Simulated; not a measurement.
# AlCu (Pm-3m): phonon inputs changed, part 3 of 3

Which inputs matter for the phonons of AlCu (Pm-3m), and which break the run?

DFT PBEsol, scalar-relativistic, plane waves, PAW.

So far, highest frequency on the path or at a solved wavevector (cm⁻¹): 330 in steps 2, 3 and 5.

## 6. Test: field response on

The change under test: field response on. The response to a static field needs a gap. Against the base run the input also has no q mesh and a cap on SCF iterations.

The input, input.yaml:

```yaml
crystal:
  lattice:
    - [2.9551046821, 0.0, 0.0]
    - [0.0, 2.9551046821, 0.0]
    - [0.0, 0.0, 2.9551046821]
  atoms:
    - { symbol: Al, position: [0.0, 0.0, 0.0] }
    - { symbol: Cu, position: [0.5, 0.5, 0.5] }
kpoints:
  mp_grid: { grid: [12, 12, 12] }
hamiltonian:
  xc: pbesol
scf:
  occupations: { method: methfessel_paxton, width: 0.15 }
  max_iter: 80
output:
  eigenvalues: true
phonons:
  method: dfpt
  dielectric: true
  rigid_motions: translations
```

Launch:

```console
$ dft run input.yaml --threads 4 --pin off --max-ram 7168MiB --backend cpu --events-out ev --progress --plain --runs-dir out
```

Numbers of over 12 decimals in the logs are rounded to 6 here.

The log of the run:

```text
Engine: dft, x86_64-unknown-linux-gnu
Pseudopotentials: kind: paw
Pseudopotential: Al, paw, valence charge 3, recommended cutoff 420 eV (normal), Al.paw
Pseudopotential: Cu, paw, valence charge 19, recommended cutoff 420 eV (normal), Cu.paw
Functional definition: PBEsol
  exchange = pbesol_x
  correlation = pbesol_c
Crystal: 2 atoms, lattice volume = 25.806 Å³
Basis set: ecut = 420 eV, 485 PW (Γ), exchange–correlation on 40×40×40 points (8 copies of the dense FFT grid, shifted against one another)
Bands: 15, of which v1, the nominal top of the filled ones, is band 11 counted from 1 (10 counted from 0)
Symmetry: 48 space group operations
k-points: 196 of 1728 (irreducible under 8 space group operations, time reversal used)
Non-local potential: Al, projectors of the file, l = 0: 2, l = 1: 2, l = 2: 1
Non-local potential: Cu, projectors of the file, l = 0: 3, l = 1: 2, l = 2: 3, l = 3: 1
PAW form: soft (Blöchl's): semilocal exchange-correlation on the pseudo side does not see the compensation charge
PAW frozen core: Al, regenerated for the run's functional, and the local potential with it (the file was generated under x = pbe(κ = 0.804, μ = 0.219515), c = pbe(β = 0.066725))
PAW frozen core: Cu, regenerated for the run's functional, and the local potential with it (the file was generated under x = pbe(κ = 0.804, μ = 0.219515), c = pbe(β = 0.066725))
PAW one-centre angular grid: Al, 110 points (default); XC on 64 Gauss nodes
PAW one-centre angular grid: Cu, 590 points (default); XC on 64 Gauss nodes
Initial density: superposition of atomic densities (neutral atoms: chi_scale 0, normalization atom), corrected by the library's trained network
Initial wavefunctions: pseudopotential atomic-orbital guess
Functional: x = pbesol(κ = 0.804, μ = 0.123457), c = pbesol(β = 0.046)
SCF iter   1: F=—  HF=-7113.651349 eV  |F-HF|=—  |Δ(HF+E_count)|=         —  Δρ=1.77e-2  dr2=4.15e-2  ethr=1.77e-3  ⟨swp⟩=4.1  Hψ=13118  notcnv=0
preconditioner: auto → none  [metal: Δε(μ)=0.032 eV  Ē_g=9.944 eV  σ=0.150 eV  W_gap=0.18  n_scr=6 (ndim 8)  ℏωp=27.4 eV  f_vac=0.000  D(μ)=0.53/eV (n_scr^D=0)  sad-step TF]
SCF iter   2: F=—  HF=-7113.643515 eV  |F-HF|=—  |Δ(HF+E_count)|=   7.83e-3  S|Δr|=    0.00e0  Δρ=3.07e-3  dr2=1.27e-3  ethr=1.89e-4  ⟨swp⟩=2.7  Hψ=5889  notcnv=0  defer=1
SCF iter   3: F=—  HF=-7113.643032 eV  |F-HF|=—  |Δ(HF+E_count)|=   4.83e-4  S|Δr|=    0.00e0  Δρ=1.45e-3  dr2=2.73e-4  ethr=5.78e-6  ⟨swp⟩=1.1  Hψ=2965  notcnv=0  defer=1
SCF iter   4: F=—  HF=-7113.642933 eV  |F-HF|=—  |Δ(HF+E_count)|=   9.91e-5  S|Δr|=    0.00e0  Δρ=7.01e-5  dr2=5.73e-7  ethr=1.24e-6  ⟨swp⟩=2.0  Hψ=4253  notcnv=0  defer=2
SCF iter   5: F=—  HF=-7113.642933 eV  |F-HF|=—  |Δ(HF+E_count)|=   3.53e-7  S|Δr|=    0.00e0  Δρ=1.05e-5  dr2=9.74e-9  ethr=2.61e-9  ⟨swp⟩=2.0  Hψ=4218  notcnv=0  defer=2
SCF iter   6: F=—  HF=-7113.642933 eV  |F-HF|=—  |Δ(HF+E_count)|=   1.09e-8  S|Δr|=    0.00e0  Δρ=1.18e-6  dr2=1.47e-10  ethr=4.43e-11  ⟨swp⟩=2.0  Hψ=5112  notcnv=0  defer=2
SCF iter   7: F=-7113.642933 eV  HF=-7113.642933 eV  |F-HF|=0.00e0  |Δ(HF+E_count)|=  1.32e-10  S|Δr|=    0.00e0  Δρ=1.12e-7  dr2=8.14e-13  ethr=1.00e-12  ⟨swp⟩=5.2  Hψ=12021  notcnv=0
SCF 1 converged in 7 iterations: F = -7113.642933 eV  dr2 = 8.14e-13
[...]
Step failed. What follows is not a result of the run: it is the report of the last solve that finished, which converged after 7 SCF iterations.
Free energy (F): -7113.642933 eV
Harris-Foulkes:  -7113.642933 eV  (|F-HF|=0.00e0)
Internal energy: -7113.642521 eV  (E = F + TS)
E sigma→0 (E₀):  -7113.642830 eV
Entropy (-TS):   -0.000412 eV (-0.206 meV/atom)
Fermi energy:    13.653948 eV
Step filling:    the computed levels leave a gap of 0.0000 eV = 0.0 smearing widths at the electron count; against every level under it full and every level over it empty, smearing changes F+E_penalty+E_count by -0.675 meV and its σ→0 estimate by -0.572 meV
--- Per-component energies (eV) ---
  E_band       = -421.127611
  E_kinetic    = 325.225737
  E_local      = -5147.323706  (includes V_loc(G=0)·N_el)
  E_nonlocal   = 398.365486
  E_hartree    = 2298.857387
  E_xc         = -129.970642
  E_vxc        = -146.608735  (∫ρ·V_xc dr)
  E_paw        = -2078.549947  (= ΣΔE_a)
  E_vpaw       = -448.501483  (= ΣTr[D̂ρ^β])
  E_aug_tail   = 0.000301  (compensation charges beyond the density's cutoff)
  E_ewald      = -2780.472477
  E_core_change = 0.225341  (= ΣΔE_core)
  E_smearing   = -0.000412  (= −TS)
  E_closure    = -0.000000  (closes the sum)
  Σ components = -7113.642933   (vs F -7113.642933, Δ=0.00e0)
--- Band table (eV; the first three rows and the last of 196) ---
  k-point 0: bands = [... 7 lower, 9.6773, 9.6773, 9.6773, 17.5806, 17.5806, 17.5806, 20.0417, 20.0417]
  k-point 1: bands = [... 7 lower, 9.6423, 9.6423, 9.6811, 16.2774, 17.7269, 17.7269, 20.0803, 21.1283]
  k-point 2: bands = [... 7 lower, 9.5498, 9.5498, 9.6916, 14.3158, 18.1542, 18.1542, 20.1941, 22.3161]
  k-point 195: bands = [... 7 lower, 10.1074, 10.1074, 14.2896, 14.2896, 14.2896, 15.7799, 15.9785, 15.9785]
End of that report.
Error: Γ-DFPT ε∞ and Z* are undefined for a ground state with partly filled bands, as here, since free carriers in a crystal screen a static homogeneous field. In a gapped crystal the cause is smearing tails, as with the default Fermi–Dirac width of 0.1 eV at gaps under some 2 eV. If the crystal has a gap, set `scf.occupations.method: fixed`, or, in a phonon run without `phonons.dynamical_quadrupoles`, leave `phonons [...]
```

Run time: 1.2 s. Hardware: 4 threads of Intel Xeon 6975P-C (Granite Rapids), shared host; peak memory 0.41 GiB.

The run ended with an error after its SCF cycle had converged; no result of it is taken.

The fault put into the input: a field response asked of a metal.

## 7. What came out

| Quantity | Value |
| --- | --- |
| highest optical mode at the zone centre (no LO-TO term), base | 254 cm⁻¹ |
| lowest optical zone-centre mode, base | 254 cm⁻¹ |
| highest optical mode at the zone centre (no LO-TO term), a typed displacement of 0.08 Å | 254 cm⁻¹ |
| lowest optical zone-centre mode, a typed displacement of 0.08 Å | 254 cm⁻¹ |
| highest optical mode at the zone centre (no LO-TO term), symmetry off | 254 cm⁻¹ |
| lowest optical zone-centre mode, symmetry off | 254 cm⁻¹ |
| highest optical mode at the zone centre (no LO-TO term), SCF threshold 1e-07 eV | 254 cm⁻¹ |
| lowest optical zone-centre mode, SCF threshold 1e-07 eV | 254 cm⁻¹ |

What this shows: With finite displacements and a typed displacement of 0.08 Å in place of linear response, the modes at Γ move by up to 0.1 cm⁻¹. The program judged the typed step too long and went on with 0.02 Å, as its log says. With symmetry off the modes at Γ move by less than 0.1 cm⁻¹. With SCF threshold 1e-07 eV the modes at Γ move by less than 0.1 cm⁻¹. The program converged the ground state far past the typed threshold, as a response run does, so the frequencies hardly move; the sum-rule residuals can still show it. With field response on the run ended with an error: a field response asked of a metal. The base run itself has imaginary modes: it ran to its end, but the structure is not a minimum. With no gap, or one that is small against the smearing, the frequencies hang on the k mesh and the smearing, most of all near Kohn anomalies. A phonon run warned that its eigensolver left some bands unconverged in a pass. These are harmonic frequencies at zero temperature: anharmonic shifts, linewidths and thermal expansion are left out.

[Logs are printed without paths, hosts, clocks, repeated set-up lines and the standing remarks that a program may print on its own settings, such as how far it seeks lower states.]

[Hosts, paths, dates, database ids (printed as entryN), source tags and the programs' standing remarks are cut or masked in the printed files.]
